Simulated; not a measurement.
# Strain and the band edges of Al2O3

Wanted: volume and shear deformation potentials of Al2O3, with elastic constants from the same runs. The cell was relaxed beforehand at this level; its volume lies 1.6 % under that of the starting entry.

Method: DFT PBEsol, scalar-relativistic, plane waves, PAW; PAW set soft_1.

Report form: the programs' logs are mostly left out.

## 1. The structure

The structure is orthorhombic, space group Pnnm (No. 58). The conventional cell has a = 4.666 Å, b = 9.666 Å, c = 3.003 Å, α = 90.00°, β = 90.00°, γ = 90.00°. Nearest to Al lie 4 O at 1.68 to 1.81 Å. O has 3 Al at 1.80 to 1.81 Å nearest. Nearest to O lie 2 Al at 1.68 Å. Farther neighbours and most contacts between anions are not listed.

Coordinates:

```cif
data_structure
_symmetry_space_group_name_H-M 'P 1'
_symmetry_Int_Tables_number 1
_cell_length_a 4.6656
_cell_length_b 9.6660
_cell_length_c 3.0032
_cell_angle_alpha 90.000
_cell_angle_beta 90.000
_cell_angle_gamma 90.000
_cell_volume 135.44
loop_
_atom_site_label
_atom_site_type_symbol
_atom_site_fract_x
_atom_site_fract_y
_atom_site_fract_z
_atom_site_occupancy
Al1 Al 0.42559 0.33009 0.50000 1
Al2 Al 0.57441 0.66991 0.50000 1
Al3 Al 0.92559 0.16991 0.00000 1
Al4 Al 0.07441 0.83009 0.00000 1
O5 O 0.74659 0.22559 0.50000 1
O6 O 0.00000 0.00000 0.00000 1
O7 O 0.75341 0.72559 0.00000 1
O8 O 0.24659 0.27441 0.00000 1
O9 O 0.25341 0.77441 0.50000 1
O10 O 0.50000 0.50000 0.50000 1
```

## 2. Tight relaxation

The runs that follow take small differences, which need a base closer to rest than an ordinary relaxation gives.

The input, input.yaml:

```yaml
crystal:
  lattice:
    - [4.6656063963, 0.0, 0.0]
    - [0.0, 9.6659844424, 0.0]
    - [0.0, 0.0, 3.0032187296]
  atoms:
    - { symbol: Al, position: [0.4255899424, 0.3300895687, 0.5] }
    - { symbol: Al, position: [0.5744100576, 0.6699104313, 0.5] }
    - { symbol: Al, position: [-0.0744100576, 0.1699104313, 0.0] }
    - { symbol: Al, position: [1.0744100576, 0.8300895687, 0.0] }
    - { symbol: O, position: [0.746590593, 0.2255859151, 0.5] }
    - { symbol: O, position: [0.0, 0.0, 0.0] }
    - { symbol: O, position: [0.753409407, 0.7255859151, 0.0] }
    - { symbol: O, position: [0.246590593, 0.2744140849, 0.0] }
    - { symbol: O, position: [0.253409407, 0.7744140849, 0.5] }
    - { symbol: O, position: [0.5, 0.5, 0.5] }
kpoints:
  mp_grid: { grid: [4, 2, 6] }
hamiltonian:
  xc: pbesol
  pseudopotentials: { kind: paw, paw: { folder: soft_1 }, xc_functional: pbe }
scf:
  occupations: { method: fixed }
output:
  forces: true
  stress: true
  eigenvalues: true
basis:
  ecutwfc: 600.0
relax:
  adjacent_minimum: "off"
  f_tol: 0.001
  max_steps: 60
  cell: { stress_tol: 0.01 }
```

Command:

```bash
$ dft run input.yaml --threads 4 --pin off --max-ram 10240MiB --backend cpu --events-out ev --progress --plain --runs-dir out
```

It took 12 s on 4 threads of Arm Neoverse V1, shared host; peak memory 0.6 GiB.

Little changed from the start: no atom moved by 0.005 Å and no cell edge by 0.1 %.

A gap read on the k-mesh alone can miss the band edges.

Numbers from this step:

```
free energy                         : -5477.2389 eV
pressure                            : 7.64e-4 GPa
energy per atom                     : -547.7239 eV
volume per atom                     : 13.54 Å³/atom
VBM k                               : 0, 0, 0
CBM k                               : 0, 0, 0
gap on the ground-state mesh        : 3.401 eV
direct gap on the ground-state mesh : 3.401 eV
```

## 3. Curvature at the band edges

Central differences along 13 directions give the curvature at each extremum. Two step lengths are used, which the caption names.

The input, input.yaml:

```yaml
crystal:
  lattice:
    - [4.6659937952, 0.0, 0.0]
    - [0.0, 9.6643623695, 0.0]
    - [0.0, 0.0, 3.0030125363]
  atoms:
    - { symbol: Al, position: [0.4255566704, 0.3300809558, 0.5] }
    - { symbol: Al, position: [0.5744433296, 0.6699190442, 0.5] }
    - { symbol: Al, position: [-0.0744433296, 0.1699190442, 0.0] }
    - { symbol: Al, position: [1.0744433296, 0.8300809558, 0.0] }
    - { symbol: O, position: [0.7465715667, 0.2255973338, 0.5] }
    - { symbol: O, position: [0.0, 0.0, 0.0] }
    - { symbol: O, position: [0.7534284333, 0.7255973338, 0.0] }
    - { symbol: O, position: [0.2465715667, 0.2744026662, 0.0] }
    - { symbol: O, position: [0.2534284333, 0.7744026662, 0.5] }
    - { symbol: O, position: [0.5, 0.5, 0.5] }
kpoints:
  mp_grid: { grid: [4, 2, 6] }
hamiltonian:
  xc: pbesol
  pseudopotentials: { kind: paw, paw: { folder: soft_1 }, xc_functional: pbe }
scf:
  occupations: { method: gaussian, width: 0.01 }
  n_extra_bands: 16
output:
  eigenvalues: true
  eigenstates:
    kpoints:
      - [0.0, 0.0, 0.0]
      - [0.005940928, 0.0, 0.0]
      - [0.0, 0.012305048, 0.0]
      - [0.0, 0.0, 0.003823554]
      - [0.00420087, 0.008700983, 0.0]
      - [0.00420087, -0.008700983, 0.0]
      - [0.00420087, 0.0, 0.002703661]
      - [0.00420087, 0.0, -0.002703661]
      [... 98 more points cut here ...]
basis:
  ecutwfc: 600.0
checkpoint:
  read: start.run
  write: ck
  compress: false
  write_wavefunctions: false
  write_every: 100000
```

The job ended after 12 s (4 threads; peak memory 0.74 GiB).

This step gave:

```yaml
free_energy: -5477.2390 eV
gap: 3.401 eV
least_direct_gap_at_the_extrema: 3.401 eV
```

Principal masses from central differences at 0.008 and 0.03 1/Å; none where several bands meet, where no mass tensor could be fitted or where the gap at the point is too small for a parabola. Band extrema:

| band | point | k1 | k2 | k3 | valleys in the zone | degeneracy | E - E_VBM (eV) | direct gap there (eV) | m1 (m_e) | m2 (m_e) | m3 (m_e) | DOS mass of one valley (m_e) | conductivity mass (m_e) | non-parabolicity (1/eV) |
| --- | --- | --- | --- | --- | --- | --- | --- | --- | --- | --- | --- | --- | --- | --- |
| conduction | Γ | 0 | 0 | 0 | 1 | 1 | 3.401 | 3.401 | 0.393 | 0.445 | 0.505 | 0.445 | 0.443 | - |
| valence | Γ | 0 | 0 | 0 | 1 | 1 | 0 | 3.401 | - | - | - | - | - | - |

The refined gap is 3.401 eV, within a few meV of the value on the ground-state mesh.

## 4. Strained cell: uniform, +0.5 %

Uniform scaling of the cell gives the volume potentials and the stiffness against it.

The cell differs from the one that the last finished run ended in (a 4.666 → 4.689 Å, b 9.664 → 9.713 Å, c 3.003 → 3.018 Å).

The input, input.yaml:

```yaml
crystal:
  lattice:
    - [4.6893237642, 0.0, 0.0]
    - [0.0, 9.7126841814, 0.0]
    - [0.0, 0.0, 3.018027599]
  atoms:
    - { symbol: Al, position: [0.4255566704, 0.3300809558, 0.5] }
    - { symbol: Al, position: [0.5744433296, 0.6699190442, 0.5] }
    - { symbol: Al, position: [-0.0744433296, 0.1699190442, 0.0] }
    - { symbol: Al, position: [1.0744433296, 0.8300809558, 0.0] }
    - { symbol: O, position: [0.7465715667, 0.2255973338, 0.5] }
    - { symbol: O, position: [0.0, 0.0, 0.0] }
    - { symbol: O, position: [0.7534284333, 0.7255973338, 0.0] }
    - { symbol: O, position: [0.2465715667, 0.2744026662, 0.0] }
    - { symbol: O, position: [0.2534284333, 0.7744026662, 0.5] }
    - { symbol: O, position: [0.5, 0.5, 0.5] }
kpoints:
  mp_grid: { grid: [4, 2, 6] }
hamiltonian:
  xc: pbesol
  pseudopotentials: { kind: paw, paw: { folder: soft_1 }, xc_functional: pbe }
scf:
  occupations: { method: gaussian, width: 0.01 }
  n_extra_bands: 10
output:
  forces: true
  stress: true
  eigenvalues: true
  eigenstates: { kpoints: [[0.0, 0.0, 0.0], [0.0, 0.0, 0.0]] }
  write_potential: true
  volumetric_format: npy
basis:
  ecutwfc: 600.0
relax:
  adjacent_minimum: "off"
  f_tol: 0.002
  max_steps: 30
```

It took 21 s on 4 threads; peak memory 0.6 GiB.

Relaxation path:

| step | energy less that of the first step (eV) | largest force component (eV/Å) |
| --- | --- | --- |
| 1 | 0.0000 | 0.0676 |
| 2 | -0.0028 | 0.0391 |
| 3 | -0.0055 | 0.0849 |
| 4 | -0.0046 | 0.1682 |
| 5 | -0.0061 | 0.0033 |
| 6 | -0.0061 | 0.0005 |

Relaxation step 4 was tried and not accepted.

The run keeps the 8 symmetry operations that it works with, so distortions that break them were not tested.

The atoms that moved most (Å):

| atom | dx | dy | dz | length |
| --- | --- | --- | --- | --- |
| O5 | 0.087 | 0.033 | 0.000 | 0.093 |
| O8 | 0.087 | -0.033 | 0.000 | 0.093 |
| O7 | -0.087 | 0.033 | 0.000 | 0.093 |
| O9 | -0.087 | -0.033 | 0.000 | 0.093 |
| Al4 | -0.065 | -0.008 | 0.000 | 0.066 |
| Al1 | 0.065 | -0.008 | 0.000 | 0.066 |
| Al3 | 0.065 | 0.008 | 0.000 | 0.066 |
| Al2 | -0.065 | 0.008 | 0.000 | 0.066 |

The relaxed structure:

```
Al O
1.0
     4.68932    0.00000    0.00000
     0.00000    9.71268    0.00000
     0.00000    0.00000    3.01803
Al O
4 6
Direct
  0.43948 0.32928 0.50000
  0.56052 0.67072 0.50000
  0.93948 0.17072 0.00000
  0.06052 0.82928 0.00000
  0.76507 0.22898 0.50000
  0.00000 0.00000 0.00000
  0.73493 0.72898 0.00000
  0.26507 0.27102 0.00000
  0.23493 0.77102 0.50000
  0.50000 0.50000 0.50000
```

From the run's Fermi level; bands 1 to 24 are filled. Levels at the listed points:

| k1 | k2 | k3 | band 22 (eV) | band 23 (eV) | band 24 (eV) | band 25 (eV) | band 26 (eV) | band 27 (eV) |
| --- | --- | --- | --- | --- | --- | --- | --- | --- |
| 0 | 0 | 0 | -2.209 | -1.743 | -1.684 | 1.684 | 3.308 | 4.593 |
| 0 | 0 | 0 | -2.209 | -1.743 | -1.684 | 1.684 | 3.308 | 4.593 |

The pressure is -1.32 GPa.

First to last step the energy falls by 0.006 eV; the largest move, 0.09 Å, is that of O5 and 3 other atoms alike.

## 5. Strained cell: uniform, -0.5 %

The opposite sign, so that central differences cancel the even orders.

The cell differs from the one that the last finished run ended in (a 4.689 → 4.643 Å, b 9.713 → 9.616 Å, c 3.018 → 2.988 Å).

input.yaml: that of step 4 with these lines changed.

```diff
@@ -2,5 +2,5 @@
   lattice:
-    - [4.6893237642, 0.0, 0.0]
-    - [0.0, 9.7126841814, 0.0]
-    - [0.0, 0.0, 3.018027599]
+    - [4.6426638262, 0.0, 0.0]
+    - [0.0, 9.6160405577, 0.0]
+    - [0.0, 0.0, 2.9879974736]
   atoms:
```

Elapsed: 21 s, on 4 threads; peak memory 0.6 GiB.

The steps of the relaxation:

| step | energy less that of the first step (eV) | largest force component (eV/Å) |
| --- | --- | --- |
| 1 | 0.0000 | 0.0702 |
| 2 | -0.0030 | 0.0350 |
| 3 | -0.0045 | 0.0715 |
| 4 | -0.0079 | 0.0693 |
| 5 | -0.0082 | 0.0026 |
| 6 | -0.0082 | 0.0025 |
| 7 | -0.0082 | 0.0005 |

The run keeps the 8 symmetry operations that it works with, so distortions that break them were not tested.

The atoms that moved most (Å):

| atom | dx | dy | dz | length |
| --- | --- | --- | --- | --- |
| O9 | 0.097 | 0.038 | 0.000 | 0.104 |
| O8 | -0.097 | 0.038 | 0.000 | 0.104 |
| O7 | 0.097 | -0.038 | 0.000 | 0.104 |
| O5 | -0.097 | -0.038 | 0.000 | 0.104 |
| Al2 | 0.072 | -0.010 | 0.000 | 0.072 |
| Al3 | -0.072 | -0.010 | 0.000 | 0.072 |
| Al1 | -0.072 | 0.010 | 0.000 | 0.072 |
| Al4 | 0.072 | 0.010 | 0.000 | 0.072 |

Final coordinates:

```cif
data_structure
_symmetry_space_group_name_H-M 'P 1'
_symmetry_Int_Tables_number 1
_cell_length_a 4.6427
_cell_length_b 9.6160
_cell_length_c 2.9880
_cell_angle_alpha 90.000
_cell_angle_beta 90.000
_cell_angle_gamma 90.000
_cell_volume 133.40
loop_
_atom_site_label
_atom_site_type_symbol
_atom_site_fract_x
_atom_site_fract_y
_atom_site_fract_z
_atom_site_occupancy
Al1 Al 0.41013 0.33115 0.50000 1
Al2 Al 0.58987 0.66885 0.50000 1
Al3 Al 0.91013 0.16885 0.00000 1
Al4 Al 0.08987 0.83115 0.00000 1
O5 O 0.72567 0.22161 0.50000 1
O6 O 0.00000 0.00000 0.00000 1
O7 O 0.77433 0.72161 0.00000 1
O8 O 0.22567 0.27839 0.00000 1
O9 O 0.27433 0.77839 0.50000 1
O10 O 0.50000 0.50000 0.50000 1
```

From the run's Fermi level; bands 1 to 24 are filled. Levels at the listed points:

| k1 | k2 | k3 | band 22 (eV) | band 23 (eV) | band 24 (eV) | band 25 (eV) | band 26 (eV) | band 27 (eV) |
| --- | --- | --- | --- | --- | --- | --- | --- | --- |
| 0 | 0 | 0 | -2.287 | -1.77 | -1.708 | 1.708 | 3.431 | 4.547 |
| 0 | 0 | 0 | -2.287 | -1.77 | -1.708 | 1.708 | 3.431 | 4.547 |

The pressure is 0.93 GPa.

From the first step to the last the energy fell by 0.008 eV, and the largest move was 0.10 Å (O9 and 3 other atoms alike).

## 6. Strained cell: along x, +0.5 %

A stretch along x gives the potentials and stresses for that axis.

The cell differs from the one that the last finished run ended in (a 4.643 → 4.689 Å, b 9.616 → 9.664 Å, c 2.988 → 3.003 Å).

input.yaml: that of step 5 with these lines changed.

```diff
@@ -2,5 +2,5 @@
   lattice:
-    - [4.6426638262, 0.0, 0.0]
-    - [0.0, 9.6160405577, 0.0]
-    - [0.0, 0.0, 2.9879974736]
+    - [4.6893237642, 0.0, 0.0]
+    - [0.0, 9.6643623695, 0.0]
+    - [0.0, 0.0, 3.0030125363]
   atoms:
```

It took 15 s on 4 threads; peak memory 0.6 GiB.

The steps of the relaxation:

| step | energy less that of the first step (eV) | largest force component (eV/Å) |
| --- | --- | --- |
| 1 | 0.0000 | 0.0594 |
| 2 | -0.0005 | 0.0350 |
| 3 | -0.0012 | 0.0055 |
| 4 | -0.0012 | 0.0027 |
| 5 | -0.0012 | 0.0007 |

Forces are held to the 8 operations that the run works with; a distortion that breaks them can't arise in this run.

The atoms that moved most (Å):

| atom | dx | dy | dz | length |
| --- | --- | --- | --- | --- |
| O5 | 0.034 | 0.016 | 0.000 | 0.038 |
| O8 | 0.034 | -0.016 | 0.000 | 0.038 |
| O7 | -0.034 | 0.016 | 0.000 | 0.038 |
| O9 | -0.034 | -0.016 | 0.000 | 0.038 |
| Al4 | -0.026 | -0.006 | 0.000 | 0.027 |
| Al1 | 0.026 | -0.006 | 0.000 | 0.027 |
| Al2 | -0.026 | 0.006 | 0.000 | 0.027 |
| Al3 | 0.026 | 0.006 | 0.000 | 0.027 |

The relaxed structure:

```cif
data_structure
_symmetry_space_group_name_H-M 'P 1'
_symmetry_Int_Tables_number 1
_cell_length_a 4.6893
_cell_length_b 9.6644
_cell_length_c 3.0030
_cell_angle_alpha 90.000
_cell_angle_beta 90.000
_cell_angle_gamma 90.000
_cell_volume 136.09
loop_
_atom_site_label
_atom_site_type_symbol
_atom_site_fract_x
_atom_site_fract_y
_atom_site_fract_z
_atom_site_occupancy
Al1 Al 0.43119 0.32951 0.50000 1
Al2 Al 0.56881 0.67049 0.50000 1
Al3 Al 0.93119 0.17049 0.00000 1
Al4 Al 0.06881 0.82951 0.00000 1
O5 O 0.75386 0.22722 0.50000 1
O6 O 0.00000 0.00000 0.00000 1
O7 O 0.74614 0.72722 0.00000 1
O8 O 0.25386 0.27278 0.00000 1
O9 O 0.24614 0.77278 0.50000 1
O10 O 0.50000 0.50000 0.50000 1
```

From the run's Fermi level; bands 1 to 24 are filled. Levels at the listed points:

| k1 | k2 | k3 | band 22 (eV) | band 23 (eV) | band 24 (eV) | band 25 (eV) | band 26 (eV) | band 27 (eV) |
| --- | --- | --- | --- | --- | --- | --- | --- | --- |
| 0 | 0 | 0 | -2.238 | -1.754 | -1.694 | 1.694 | 3.344 | 4.617 |
| 0 | 0 | 0 | -2.238 | -1.754 | -1.694 | 1.694 | 3.344 | 4.617 |

## 7. Strained cell: along x, -0.5 %

The same strain reversed: the difference of the two runs gives the linear term.

The cell differs from the one that the last finished run ended in (a 4.689 → 4.643 Å).

input.yaml: that of step 6 with these lines changed.

```diff
@@ -2,3 +2,3 @@
   lattice:
-    - [4.6893237642, 0.0, 0.0]
+    - [4.6426638262, 0.0, 0.0]
     - [0.0, 9.6643623695, 0.0]
```

The job ended after 15 s (4 threads; peak memory 0.6 GiB; 56 s of CPU time).

Step by step:

| step | energy less that of the first step (eV) | largest force component (eV/Å) |
| --- | --- | --- |
| 1 | 0.0000 | 0.0619 |
| 2 | -0.0005 | 0.0368 |
| 3 | -0.0013 | 0.0102 |
| 4 | -0.0013 | 0.0083 |
| 5 | -0.0013 | 0.0004 |

The run keeps the 8 symmetry operations that it works with, so distortions that break them were not tested.

The atoms that moved most (Å):

| atom | dx | dy | dz | length |
| --- | --- | --- | --- | --- |
| O9 | 0.034 | 0.016 | 0.000 | 0.038 |
| O7 | 0.034 | -0.016 | 0.000 | 0.038 |
| O8 | -0.034 | 0.016 | 0.000 | 0.038 |
| O5 | -0.034 | -0.016 | 0.000 | 0.038 |
| Al4 | 0.026 | 0.006 | 0.000 | 0.027 |
| Al2 | 0.026 | -0.006 | 0.000 | 0.027 |
| Al3 | -0.026 | -0.006 | 0.000 | 0.027 |
| Al1 | -0.026 | 0.006 | 0.000 | 0.027 |

The relaxed structure:

```xyz
10
Lattice="4.6427 0.0000 0.0000 0.0000 9.6644 0.0000 0.0000 0.0000 3.0030" Properties=species:S:1:pos:R:3 pbc="T T T"
Al    1.9494    3.1957    1.5015
Al    2.6932    6.4687    1.5015
Al   -0.3719    1.6365    0.0000
Al    5.0146    8.0279    0.0000
O     3.4317    2.1645    1.5015
O     0.0000    0.0000    0.0000
O     3.5323    6.9967    0.0000
O     1.1104    2.6677    0.0000
O     1.2109    7.4999    1.5015
O     2.3213    4.8322    1.5015
```

From the run's Fermi level; bands 1 to 24 are filled. Levels at the listed points:

| k1 | k2 | k3 | band 22 (eV) | band 23 (eV) | band 24 (eV) | band 25 (eV) | band 26 (eV) | band 27 (eV) |
| --- | --- | --- | --- | --- | --- | --- | --- | --- |
| 0 | 0 | 0 | -2.254 | -1.766 | -1.706 | 1.706 | 3.395 | 4.582 |
| 0 | 0 | 0 | -2.254 | -1.766 | -1.706 | 1.706 | 3.395 | 4.582 |

From the first step to the last the energy fell by 0.001 eV, and the largest move was 0.038 Å (O9 and 3 other atoms alike).

## 8. Strained cell: along y, +0.5 %

A stretch along y gives the potentials and stresses for that axis.

The cell differs from the one that the last finished run ended in (a 4.643 → 4.666 Å, b 9.664 → 9.713 Å).

input.yaml: that of step 7 with these lines changed.

```diff
@@ -2,4 +2,4 @@
   lattice:
-    - [4.6426638262, 0.0, 0.0]
-    - [0.0, 9.6643623695, 0.0]
+    - [4.6659937952, 0.0, 0.0]
+    - [0.0, 9.7126841814, 0.0]
     - [0.0, 0.0, 3.0030125363]
```

It took 20 s on 4 threads; peak memory 0.6 GiB.

(Part 1 of 2 ends here.)

[Launcher and loader lines and one remark on files are left out of these logs.]

[Logs are printed without paths, hosts, clocks, repeated set-up lines and the standing remarks that a program may print on its own settings, such as how far it seeks lower states.]

[Hosts, paths, dates, database ids (printed as entryN), source tags and the programs' standing remarks are cut or masked in the printed files.]
